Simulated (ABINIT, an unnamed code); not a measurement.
# A GW chain in ABINIT: CuCl (Nantokite), part 3 of 3

Wanted: ground state, empty states, screening and self-energy for CuCl (Nantokite).

ABINIT 10.8.3; PBE and many-body steps on it, plane waves. Known limits of the many-body steps: not at the basis limit; d shell near the gap, gap tends to lie low; coarse k mesh.

So far. Step 4 (Empty states on the mesh, 6×6×6 mesh, 375 bands): On this mesh the gap is 0.533 eV. Step 5 (Screening, 6×6×6 mesh, 367 bands, screening to 326.5 eV): Local fields lower ε∞ by 5 %.

The database entry behind the starting cell differs from later determinations by our own check (0.1 to 0.3 % short, probably kX units), so it need not match the best structure at ambient conditions.

In doubt: a PseudoDojo file used here is known to give poor structures and forces, which bears on pressures, cells, forces and phonons.

## (6) Self-energy, 6×6×6 mesh, 367 bands, screening to 326.5 eV

The self-energy is evaluated for the states that the input lists, and the levels follow from it, in one-shot runs by the linearised quasiparticle equation.

This step: G0W0 on PBE, plane waves, norm-conserving pseudopotentials.

run.abi

```
acell 3*1.0 Angstrom
rprim 
  -0.000000000000 2.702850000000 2.702850000000
  2.702850000000 -0.000000000000 2.702850000000
  2.702850000000 2.702850000000 -0.000000000000
ntypat 2
znucl 29 17
natom 2
typat 1 2
xred 
  0.000000000000 0.000000000000 0.000000000000
  0.250000000000 0.250000000000 0.250000000000
pp_dirpath "pseudos"
pseudos "Cu.upf, Cl.upf"
ecut 42
ngkpt 6 6 6
nshiftk 1
shiftk 0 0 0
kptopt 1
chksymbreak 0
istwfk *1
occopt 1
irdwfk 1
optdriver 4
nband 367
gwcalctyp 0
ecutsigx 42
symsigma 1
nkptgw 1
kptgw 
  0.0000000000 0.0000000000 0.0000000000
bdgw 
  11 17
ecuteps 12
irdscr 1
ppmodel 1
indata_prefix "in"
outdata_prefix "out"
tmpdata_prefix "tmp"
```

Started as:

```console
$ OMP_NUM_THREADS=1 mpirun -n 8 abinit run.abi > log
```

Numbers of over 12 decimals in the logs are rounded to 6 here.

Log:

```text
.Version 10.8.3 of ABINIT. v10.8.2 released Aug 2026.

 Symmetries : space group F-4 3 m (#216); Bravais cF (face-center cubic)
[... echo of the input left out ...]
== DATASET  1 ==================================================================
-   mpi_nproc: 8, omp_nthreads: 1 (-1 if OMP is not activated)

--- !DatasetInfo
iteration_state: {dtset: 1, }
dimensions: {natom: 2, nkpt: 16, mband: 367, nsppol: 1, nspinor: 1, nspden: 1, mpw: 3490, }
cutoff_energies: {ecut:  42.0, pawecutdg:  -1.0, }
electrons: {nelect:   2.60000000E+01, charge:   0.00000000E+00, occopt:   1.00000000E+00, tsmear:   1.00000000E-02, }

 SIGMA: Calculation of the GW corrections

 Based on a program developped by R.W. Godby, V. Olevano, G. Onida, and L. Reining.
 Incorporated in ABINIT by V. Olevano, G.-M. Rignanese, and M. Torrent.
.Using double precision arithmetic ; gwpc =  8

[... cell and pseudopotentials left out ...]
--------------------------------------------------------------------------------

 ==== K-mesh for the wavefunctions ====
 Number of points in the irreducible wedge :    16
[... list of points left out ...]
 Together with 24 symmetry operations and time-reversal symmetry
 yields   216 points in the full Brillouin Zone.

 ==== Q-mesh for screening function ====
 Number of points in the irreducible wedge :    16
[... list of points left out ...]
 Together with 24 symmetry operations and time-reversal symmetry
 yields   216 points in the full Brillouin Zone.

 vcoul_init : cutoff-mode = AUXILIARY_FUNCTION
 q-points for optical limit:   1
     1)      0.000010    0.000020    0.000030
 setmesh: FFT mesh size selected  =    45x   45x   45
          total number of points  =        91125

 Number of electrons calculated from density =   26.0000; Expected =   26.0000
 average of density, n =  0.097562
 r_s =    1.3475
 omega_plasma =   30.1298 [eV]

 === KS Band Gaps ===
  >>>> For spin  1
   Minimum direct gap =   0.5332 [eV], located at k-point      :   0.0000  0.0000  0.0000
   Fundamental gap    =   0.5332 [eV], Top of valence bands at :   0.0000  0.0000  0.0000
                                       Bottom of conduction at :   0.0000  0.0000  0.0000
 SIGMA fundamental parameters:
 PLASMON POLE MODEL  1
 number of plane-waves for SigmaX                 3479
 number of plane-waves for SigmaC and W            531
 number of plane-waves for wavefunctions          3479
 number of bands                                   367
 number of independent spin polarizations            1
 number of spinorial components                      1
 number of k-points in IBZ                          16
 number of q-points in IBZ                          16
 number of symmetry operations                      24
 number of k-points in BZ                          216
 number of q-points in BZ                          216
 number of frequencies for dSigma/dE                 9
 frequency step for dSigma/dE [eV]                0.25
 number of omega for Sigma on real axis              0
 max omega for Sigma on real axis  [eV]           0.00
 zcut for avoiding poles [eV]                     0.10

 EPSILON^-1 parameters (SCR file):
 dimension of the eps^-1 matrix on file            531
 dimension of the eps^-1 matrix used               531
 number of plane-waves for wavefunctions          3479
 number of bands                                   367
 number of q-points in IBZ                          16
 number of frequencies                               2
 number of real frequencies                          1
 number of imag frequencies                          1

 matrix elements of self-energy operator (all in [eV])

 Perturbative Calculation

--- !SelfEnergy_ee
iteration_state: {dtset: 1, }
kpoint     : [   0.000,    0.000,    0.000, ]
spin       : 1
KS_gap     :    0.533
QP_gap     :    1.195
Delta_QP_KS:    0.662
data: !SigmaeeData |
     Band     E0 <VxcDFT>   SigX SigC(E0)      Z dSigC/dE  Sig(E)    E-E0       E
       11   4.477 -28.889 -35.822   6.040   0.744  -0.344 -29.553  -0.664   3.813
       12   4.477 -28.889 -35.822   6.040   0.744  -0.344 -29.553  -0.664   3.813
       13   4.477 -28.889 -35.822   6.040   0.744  -0.344 -29.553  -0.664   3.813
       14   5.010 -10.304  -6.076  -4.230   0.821  -0.217 -10.306  -0.002   5.008
       15  11.118 -11.252  -6.005  -4.729   0.818  -0.222 -10.828   0.424  11.542
       16  11.118 -11.252  -6.005  -4.729   0.818  -0.222 -10.828   0.424  11.542
       17  11.118 -11.252  -6.005  -4.729   0.818  -0.222 -10.828   0.424  11.542

== END DATASET(S) ==============================================================
================================================================================

 -outvars: echo values of variables after computation  --------
           etotal      0.0000000000E+00
            nband         367
             nkpt          16
          spgroup         216
 [... the other variables as echoed above ...]

 Calculation completed.
```

Numbers from this step:

* G0W0 gap on the points computed: 1.195 eV
* starting gap on the mesh: 0.5332 eV
* k of the valence top: 0, 0, 0
* k of the conduction bottom: 0, 0, 0
* Z at the valence top: 0.744
* Z at the conduction bottom: 0.821
* least direct G0W0 gap on the computed points: 1.195 eV

The gap on the mesh goes from 0.53 eV to 1.19 eV, a correction of +0.66 eV.

Limits: finite bands, cutoff and mesh; d shell near the gap, gap tends to lie low; coarse k mesh. v1 is the top filled band, c1 the lowest empty one. The levels before and after the correction (eV, zero at the valence-band top of each column):

|  | conduction bottom | valence top |
| --- | --- | --- |
| Kohn-Sham | 0.53 | 0.00 |
| G0W0 | 1.20 | 0.00 |

```csv
,level,energy (eV)
Kohn-Sham,Γ v3-v1,0.000
Kohn-Sham,Γ c1,0.533
Kohn-Sham,Γ c2-c4,6.641
G0W0,Γ v3-v1,0.000
G0W0,Γ c1,1.195
G0W0,Γ c2-c4,7.729
```

## (8) Results

```
PBE gap              : 0.53 eV, direct
G0W0 gap on the mesh : 1.19 eV
GW settings          : 6×6×6 mesh, 367 bands, screening to 326.5 eV, Godby-Needs plasmon pole
known limits         : not at the basis limit; d shell near the gap, gap tends to lie low; coarse k mesh
```

**Reading.** G0W0 moves the gap on the mesh from 0.53 eV to 1.19 eV (+0.66 eV), with Z of 0.74 and 0.82 at the edges. Local fields lower the RPA ε∞ on this mesh from 8.20 to 7.77. Only 1 of the mesh's irreducible points was corrected, so a valley elsewhere could overtake. The dearest step here is «screening». Bands and cutoff are finite, so the gap is not at the basis limit. The miss can reach some tenths of an eV and take either sign; the mesh is an error of its own. In the G0W0 run levels were corrected at 1 k point alone, so a gap called «on the mesh» is the least over those, and an edge elsewhere would be missed. The 6×6×6 mesh is coarse for this cell, which bears on the long-range parts of exchange and screening. A d shell, filled or nearly so, lies near the gap. One-shot GW converges very slowly in bands there, not always from below, and on a semilocal start the gap tends to come out low; starts rich in exact exchange can overshoot instead.

[Paths, hosts, dates, memory and timing lines, banners, echoed tables and standing remarks are left out of the program output.]

[Logs are printed without paths, hosts, clocks, repeated set-up lines and the standing remarks that a program may print on its own settings, such as how far it seeks lower states.]

[Runs of the session that timed out or met a known fault of the program may be left out.]

[Hosts, paths, dates, database ids (printed as entryN), source tags and the programs' standing remarks are cut or masked in the printed files.]

[G0W0 gaps are taken among the corrected bands and points alone; a level outside them can change the order at an edge.]

[Where the unnamed code stands beside ABINIT at settings called matched, ABINIT's density can come from a denser mesh and the files from another edition; pairs whose starting gaps differed by over 0.03 eV were left out, so agreement reads better than it is.]
